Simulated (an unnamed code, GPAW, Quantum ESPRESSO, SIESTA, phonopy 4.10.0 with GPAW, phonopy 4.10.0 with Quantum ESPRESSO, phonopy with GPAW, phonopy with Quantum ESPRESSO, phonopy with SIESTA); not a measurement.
## MgB2 (P6/mmm): frozen phonons in the unit cell

Wanted: relaxed cell and Γ modes of MgB2 (P6/mmm), from more than one program.

Method: DFT PBE, scalar-relativistic, plane waves, JTH PAW pseudopotentials (first level), in Quantum ESPRESSO 7.5.

Report form: the programs' logs are mostly left out.

### Step 1. The starting structure

The structure is hexagonal, space group P6/mmm (No. 191). The conventional cell has a = 3.085 Å, b = 3.085 Å, c = 3.523 Å, α = 90.00°, β = 90.00°, γ = 120.00°. Nearest to Mg lie 12 B at 2.51 Å. B has 3 B at 1.78 Å and 6 Mg at 2.51 Å nearest. Farther neighbours are not listed.

### Step 2. A first look

A cheap run with smearing and empty bands tells whether the crystal has a gap, which sets the smearing width and the k meshes later on.

This step: DFT PBE, scalar-relativistic, plane waves, PAW; PAW set soft_1 (unnamed code).

Input file input.yaml:

```yaml
crystal:
  lattice:
    - [3.085, 0.0, 0.0]
    - [-1.5425, 2.67168837, 0.0]
    - [0.0, 0.0, 3.523]
  atoms:
    - { symbol: Mg, position: [0.0, 0.0, 0.0] }
    - { symbol: B, position: [0.33333333, 0.66666667, 0.5] }
    - { symbol: B, position: [0.66666667, 0.33333333, 0.5] }
kpoints:
  mp_grid: { grid: [6, 6, 6] }
hamiltonian:
  xc: pbe
  pseudopotentials: { kind: paw, paw: { folder: soft_1 } }
scf:
  occupations: { method: gaussian, width: 0.1 }
output:
  forces: true
  stress: true
  eigenvalues: true
```

On the command line:

```console
$ dft run input.yaml --threads 2 --pin off --max-ram 5120MiB --backend cpu --events-out ev --progress --plain --runs-dir out
```

Run time: 0.5 s. Hardware: 2 threads of Arm Neoverse V1, shared host; peak memory 0.25 GiB.

Worked out from the results:

- pressure: -0.9476 GPa
- volume per atom: 9.679 Å³
- gap on the k-mesh: 0 eV

No gap opens on this mesh, so smearing is kept; the start stands at -0.95 GPa.

### Step 3. Relaxing the cell, Quantum ESPRESSO PBE

A level has its own equilibrium cell, which is sought here; levels that aren't relaxed below take the first one's cell. Plane waves with JTH PAW potentials: the basis doesn't move with the atoms and converges with the cutoff.

This step: DFT PBE, scalar-relativistic, plane waves, JTH PAW pseudopotentials (Quantum ESPRESSO 7.5).

Input file relax.py:

```python
import os
import numpy as np
from ase.io import read, write
from ase.calculators.espresso import Espresso, EspressoProfile
from ase.constraints import FixSymmetry
from ase.optimize import BFGS
from ase.filters import FrechetCellFilter

def calculator(label):
    return Espresso(profile=EspressoProfile(command='mpirun -n 2 pw.x -nk 2', pseudo_dir=os.path.abspath('pseudo')), directory=label,
                    pseudopotentials={'Mg': 'Mg.upf', 'B': 'B.upf'}, kpts=(15, 15, 12),
                    input_data=dict(ecutwfc=68.0, ecutrho=340.0, occupations='smearing', smearing='fd', degauss=0.00735, conv_thr=1e-10,
                                    mixing_beta=0.7, electron_maxstep=200, tprnfor=True, tstress=True))

atoms = read('POSCAR')
atoms.set_constraint(FixSymmetry(atoms, symprec=1e-3))
atoms.calc = calculator('relax')
opt = BFGS(FrechetCellFilter(atoms), trajectory='relax.traj')
if not opt.run(fmax=0.002, steps=80):
    raise RuntimeError('relaxation not converged')
print('cell', atoms.cell.cellpar().round(4), 'volume per atom', round(atoms.get_volume() / len(atoms), 4))
```

Input file POSCAR:

```
Mg B 
 1.0000000000000000
     3.0850000000000000    0.0000000000000000    0.0000000000000000
    -1.5425000000000000    2.6716883700000000    0.0000000000000000
     0.0000000000000000    0.0000000000000000    3.5230000000000001
 Mg  B  
   1   2
Direct
  0.0000000000000000  0.0000000000000000  0.0000000000000000
  0.3333333300000000  0.6666666700000000  0.5000000000000000
  0.6666666700000000  0.3333333300000000  0.5000000000000000
```

On the command line:

```console
$ python relax.py
```

The steps of the relaxation:

| step | energy less that of the first step (eV) | volume (Å³) |
| --- | --- | --- |
| 1 | 0.0000 | 29.04 |
| 2 | -0.0001 | 29.03 |
| 3 | -0.0008 | 28.97 |
| 4 | -0.0008 | 28.98 |
| 5 | -0.0008 | 29.03 |

| conventional cell, symmetrised | before | after | change |
| --- | --- | --- | --- |
| a (Å) | 3.085 | 3.078 | -0.2 % |
| b (Å) | 3.085 | 3.078 | -0.2 % |
| c (Å) | 3.523 | 3.539 | +0.5 % |
| volume (Å³/atom) | 9.68 | 9.68 | -0.0 % |

Final coordinates:

```xyz
3
Lattice="3.0777 0.0000 0.0000 -1.5389 2.6654 0.0000 0.0000 0.0000 3.5394" Properties=species:S:1:pos:R:3 pbc="T T T"
Mg    0.0000    0.0000    0.0000
B     0.0000    1.7769    1.7697
B     1.5389    0.8885    1.7697
```

Worked out from the results:

| Property | Result |
| --- | --- |
| volume per atom | 9.678 Å³ |

The cutoff is raised for this step, since the stress converges more slowly than the forces and a low one would shrink the cell.

### Step 4. Forces on displaced atoms, Quantum ESPRESSO PBE (own cell)

At the zone centre all cells move alike, so single atoms of the unit cell are moved, by 0.02 Å along the few directions that symmetry leaves unlike.

Input file forces.py:

```python
import os
import numpy as np
from ase.io import read, write
from ase.calculators.espresso import Espresso, EspressoProfile
from glob import glob

def calculator(label):
    return Espresso(profile=EspressoProfile(command='mpirun -n 2 pw.x -nk 2', pseudo_dir=os.path.abspath('pseudo')), directory=label,
                    pseudopotentials={'Mg': 'Mg.upf', 'B': 'B.upf'}, kpts=(15, 15, 12),
                    input_data=dict(ecutwfc=50.0, ecutrho=250.0, occupations='smearing', smearing='fd', degauss=0.00735, conv_thr=1e-10,
                                    mixing_beta=0.7, electron_maxstep=200, tprnfor=True, tstress=False))

forces = []
for name in sorted(glob('POSCAR-*')):
    atoms = read(name, format='vasp')
    atoms.calc = calculator(name.replace('POSCAR', 'disp'))
    forces.append(atoms.get_forces())
    print(name, 'energy', round(atoms.get_potential_energy(), 6), 'eV  largest force', round(float(abs(forces[-1]).max()), 5), 'eV/A', flush=True)
np.save('forces.npy', np.array(forces))
```

Input file POSCAR:

```
Mg B 
 1.0000000000000000
     3.0777227323292875    0.0000000000000000    0.0000000000000000
    -1.5388613911646438    2.6653860575682602    0.0000000000000000
     0.0000000000000000    0.0000000000000000    3.5393887999999993
 Mg  B  
   1   2
Direct
  0.0000000000000000  0.0000000000000000  0.0000000000000000
  0.3333333333333333  0.6666666666666666  0.5000000000000000
  0.6666666666666666  0.3333333333333333  0.5000000000000000
```

Input file displace.py:

```python
import phonopy
from phonopy.interface.calculator import read_crystal_structure, write_supercells_with_displacements

cell, info = read_crystal_structure('POSCAR', interface_mode='vasp')
ph = phonopy.Phonopy(cell, supercell_matrix=[1, 1, 1], primitive_matrix='P')
ph.generate_displacements(distance=0.02)
write_supercells_with_displacements('vasp', ph.supercell, ph.supercells_with_displacements)
ph.save('phonopy_disp.yaml')
print(len(ph.supercells_with_displacements), 'displaced supercells of', len(ph.supercell), 'atoms')
```

On the command line:

```console
$ python displace.py
$ python forces.py
```

The largest force components lie between 0.11 and 0.17 eV/Å. The forces are taken at 50 Ry, well under the cutoff of the relaxation, so they carry a larger basis error.

### Step 5. Force constants by phonopy, Quantum ESPRESSO PBE (own cell)

Forces over shifts give the constants, symmetry fills in the rest, and the drift of the forces is removed so that the acoustic modes vanish at Γ.

Input file phonons.py:

```python
import numpy as np
import phonopy

ph = phonopy.load('phonopy_disp.yaml', produce_fc=False, is_nac=False)
f = np.load('forces.npy')
ph.forces = f - f.mean(axis=1, keepdims=True)
ph.produce_force_constants()
ph.symmetrize_force_constants()
ph.run_qpoints([[0, 0, 0]])
print('THz', np.round(ph.qpoints.frequencies[0], 3))
ph.set_irreps([0, 0, 0], degeneracy_tolerance=0.05)
ph.show_irreps()
```

On the command line:

```console
$ python phonons.py
```

Worked out from the results:

```yaml
highest_optical_zone_centre_mode_no_lo_to_term: 685.8 cm⁻¹
lowest_optical_zone_centre_mode: 334.4 cm⁻¹
```

No LO-TO term; unit eigenvectors of the mass-weighted matrix. Modes at Γ, with each element's share of the kinetic energy:

| mode | frequency (cm⁻¹) | Mg % | B % |
| --- | --- | --- | --- |
| 1 | 0.0 | 53 | 47 |
| 2 | 0.0 | 53 | 47 |
| 3 | 0.0 | 53 | 47 |
| 4 | 334.4 | 47 | 53 |
| 5 | 334.4 | 47 | 53 |
| 6 | 417.7 | 47 | 53 |
| 7 | 574.6 | 0 | 100 |
| 8 | 574.6 | 0 | 100 |
| 9 | 685.8 | 0 | 100 |

Displacements in mode 4 (334.4 cm⁻¹), the largest set to 1:
```
Mg1  0.89  0.00  0.00
B2  -1.00  0.00  0.00
B3  -1.00  0.00  0.00
```

Displacements in mode 9 (685.8 cm⁻¹), the largest set to 1:
```
Mg1  0.00  0.00  0.00
B2   0.00  0.00  1.00
B3   0.00  0.00 -1.00
```

The lowest optical mode at Γ lies at 334 cm⁻¹.

### Step 6. The level's own cell, GPAW PBE

A level has its own equilibrium cell, which is sought here; levels that aren't relaxed below take the first one's cell. Plane waves don't move with the atoms and converge with the cutoff; the PAW setups add fixed atomic parts.

This step: DFT PBE, scalar-relativistic, plane waves, GPAW PAW setups (GPAW 26.7.0).

Input file relax.py:

```python
import os
import numpy as np
from ase.io import read, write
from gpaw import GPAW, PW, FermiDirac
from ase.constraints import FixSymmetry
from ase.optimize import BFGS
from ase.filters import FrechetCellFilter

def calculator(label):
    return GPAW(mode=PW(850), xc='PBE', kpts={'size': (15, 15, 12), 'gamma': True}, occupations=FermiDirac(0.1),
                convergence={'forces': 1e-4, 'density': 1e-7}, maxiter=200, txt=label + '.txt')

atoms = read('POSCAR')
atoms.set_constraint(FixSymmetry(atoms, symprec=1e-3))
atoms.calc = calculator('relax')
opt = BFGS(FrechetCellFilter(atoms), trajectory='relax.traj')
if not opt.run(fmax=0.002, steps=80):
    raise RuntimeError('relaxation not converged')
print('cell', atoms.cell.cellpar().round(4), 'volume per atom', round(atoms.get_volume() / len(atoms), 4))
```

POSCAR is that of step 4.

On the command line:

```console
$ mpirun -n 2 gpaw python relax.py
```

Step by step:

| step | energy less that of the first step (eV) | volume (Å³) |
| --- | --- | --- |
| 1 | 0.0000 | 29.03 |
| 2 | -0.0001 | 29.01 |
| 3 | -0.0004 | 28.83 |
| 4 | -0.0004 | 28.83 |
| 5 | -0.0005 | 28.83 |

| conventional cell, symmetrised | before | after | change |
| --- | --- | --- | --- |
| a (Å) | 3.078 | 3.074 | -0.1 % |
| b (Å) | 3.078 | 3.074 | -0.1 % |
| c (Å) | 3.539 | 3.524 | -0.4 % |
| volume (Å³/atom) | 9.68 | 9.61 | -0.7 % |

The relaxed structure:

```
Mg B
1.0
     3.07353    0.00000    0.00000
    -1.53676    2.66175    0.00000
     0.00000    0.00000    3.52380
Mg B
1 2
Direct
  0.00000 0.00000 0.00000
  0.33333 0.66667 0.50000
  0.66667 0.33333 0.50000
```

Numbers from this step:

```
volume per atom : 9.609 Å³
```

Its volume is 0.7 % below that of the first level. The cutoff is raised for this step, since the stress converges more slowly than the forces and a low one would shrink the cell.

### Step 7. Displaced cells, GPAW PBE (own cell)

Input file forces.py:

```python
import os
import numpy as np
from ase.io import read, write
from gpaw import GPAW, PW, FermiDirac
from glob import glob
from ase.parallel import parprint, world

def calculator(label):
    return GPAW(mode=PW(650), xc='PBE', kpts={'size': (15, 15, 12), 'gamma': True}, occupations=FermiDirac(0.1),
                convergence={'forces': 1e-4, 'density': 1e-7}, maxiter=200, txt=label + '.txt')

forces = []
for name in sorted(glob('POSCAR-*')):
    atoms = read(name, format='vasp')
    atoms.calc = calculator(name.replace('POSCAR', 'disp'))
    forces.append(atoms.get_forces())
    parprint(name, 'energy', round(atoms.get_potential_energy(), 6), 'eV  largest force', round(float(abs(forces[-1]).max()), 5), 'eV/A', flush=True)
if world.rank == 0:
    np.save('forces.npy', np.array(forces))
```

Input file POSCAR:

```
Mg B 
 1.0000000000000000
     3.0735276110662935    0.0000000000000000    0.0000000000000000
    -1.5367638055331467    2.6617529904163080    0.0000000000000000
     0.0000000000000000    0.0000000000000000    3.5237961999999996
 Mg  B  
   1   2
Direct
  0.0000000000000000  0.0000000000000000  0.0000000000000000
  0.3333333333333333  0.6666666666666666  0.5000000000000000
  0.6666666666666666  0.3333333333333333  0.5000000000000000
```

displace.py is that of step 4.

On the command line:

```console
$ python displace.py
$ mpirun -n 2 gpaw python forces.py
```

Numbers from this step:

| Item | Value |
| --- | --- |
| net force left over, by displaced cell | 1.00e-5, 1.00e-5 eV/Å |

The largest force components lie between 0.10 and 0.17 eV/Å. The forces are taken at 650 eV, well under the cutoff of the relaxation, so they carry a larger basis error.

### Step 8. From forces to phonons, GPAW PBE (own cell)

phonons.py is that of step 5.

On the command line:

```console
$ python phonons.py
```

Worked out from the results:

```yaml
highest_optical_zone_centre_mode_no_lo_to_term: 686.8 cm⁻¹
lowest_optical_zone_centre_mode: 332.3 cm⁻¹
```

No LO-TO term; unit eigenvectors of the mass-weighted matrix. The modes at Γ (shares of kinetic energy by element, %):

| mode | frequency (cm⁻¹) | Mg % | B % |
| --- | --- | --- | --- |
| 1 | 0.0 | 53 | 47 |
| 2 | 0.0 | 53 | 47 |
| 3 | 0.0 | 53 | 47 |
| 4 | 332.3 | 47 | 53 |
| 5 | 332.3 | 47 | 53 |
| 6 | 399.9 | 47 | 53 |
| 7 | 577.1 | 0 | 100 |
| 8 | 577.1 | 0 | 100 |
| 9 | 686.8 | 0 | 100 |

The highest optical mode goes from 685.8 cm⁻¹ in the first level to 686.8 cm⁻¹, in a cell 0.7 % smaller.

### Step 9. Side by side: Quantum ESPRESSO PBE JTH PAW 50 (own cell) and GPAW PBE 650 (own cell)

Modes are matched by rank at each shared wavevector, so modes of unlike symmetry can be paired where their order differs.

Numbers from this step:

* root-mean-square difference: 7.49 cm⁻¹
* largest difference: 17.73 cm⁻¹

Mode numbers are those of the first run; the acoustic modes at Γ are left out. Frequencies side by side, by row:

| q (reciprocal lattice) | mode | Quantum ESPRESSO PBE JTH PAW 50 (own cell) (cm⁻¹) | GPAW PBE 650 (own cell) (cm⁻¹) |
| --- | --- | --- | --- |
| 0 0 0 | 4 | 334.4 | 332.3 |
| 0 0 0 | 5 | 334.4 | 332.3 |
| 0 0 0 | 6 | 417.7 | 399.9 |
| 0 0 0 | 7 | 574.6 | 577.1 |
| 0 0 0 | 8 | 574.6 | 577.1 |
| 0 0 0 | 9 | 685.8 | 686.8 |

The largest difference on the solved modes is 17.7 cm⁻¹, 2.6 % of the first level's highest frequency, between 418 and 400 cm⁻¹ as paired by rank.

### Step 10. The level's own cell, SIESTA PBE SZP

A level has its own equilibrium cell, which is sought here; levels that aren't relaxed below take the first one's cell. Strictly confined atomic orbitals (SZP) keep the basis small; forces then carry an error of the basis and a ripple from the real-space grid.

This step: DFT PBE, numerical atomic orbitals (SZP), PseudoDojo norm-conserving pseudopotentials converted to PSML (SIESTA 5.4.2).

Input file relax.py:

```python
import os
import numpy as np
from ase.io import read, write
from ase.units import Rydberg
from ase.calculators.siesta import Siesta
from ase.calculators.siesta.parameters import Species
from ase.constraints import FixSymmetry
from ase.optimize import BFGS
from ase.filters import FrechetCellFilter

def calculator(label):
    return Siesta(label='siesta', directory=label, command='mpirun -n 2 siesta < PREFIX.fdf > PREFIX.out', xc='PBE', basis_set='SZP',
                  energy_shift=0.002 * Rydberg, mesh_cutoff=800 * Rydberg, spin='non-polarized', pseudo_path=os.path.abspath('pseudo'), symlink_pseudos=True,
                  species=[Species(symbol=e, basis_set='SZP', pseudopotential=e + '.psml') for e in ['Mg', 'B']],
                  fdf_arguments={'kgrid.MonkhorstPack': ['15 0 0 0.0', '0 15 0 0.0', '0 0 12 0.0'], 'SCF.DM.Tolerance': 1e-6, 'MaxSCFIterations': 200, 'SCF.MustConverge': True,
                                 'ElectronicTemperature': '0.1 eV', 'SCF.Mixer.Weight': 0.2, 'SCF.Mixer.History': 8, 'Diag.ParallelOverK': True,
                                 'Grid.CellSampling': ['0.5 0.5 0.0', '0.5 0.0 0.5', '0.0 0.5 0.5']})

atoms = read('POSCAR')
atoms.set_constraint(FixSymmetry(atoms, symprec=1e-3))
atoms.calc = calculator('relax')
opt = BFGS(FrechetCellFilter(atoms), trajectory='relax.traj')
if not opt.run(fmax=0.002, steps=80):
    raise RuntimeError('relaxation not converged')
print('cell', atoms.cell.cellpar().round(4), 'volume per atom', round(atoms.get_volume() / len(atoms), 4))
```

Input file POSCAR:

```
Mg B 
 1.0000000000000000
     3.0777227323292875    0.0000000000000000    0.0000000000000000
    -1.5388613911646438    2.6653860575682602    0.0000000000000000
     0.0000000000000000    0.0000000000000000    3.5393887999999993
 Mg  B  
   1   2
Direct
  0.0000000000000000  0.0000000000000000  0.0000000000000000
  0.3333333333333333  0.6666666666666666  0.5000000000000000
  0.6666666666666666  0.3333333333333333  0.5000000000000000
```

On the command line:

```console
$ python relax.py
```

The run was cut off at its time limit.

The time allotted to this level ran out, so this level gives no phonons.

(Part 1 of 2 ends here.)

[Host names and launcher messages were left out of these logs when they were recorded.]

[Logs are printed without paths, hosts, clocks, repeated set-up lines and the standing remarks that a program may print on its own settings, such as how far it seeks lower states.]

[Hosts, paths, dates, database ids (printed as entryN), source tags and the programs' standing remarks are cut or masked in the printed files.]
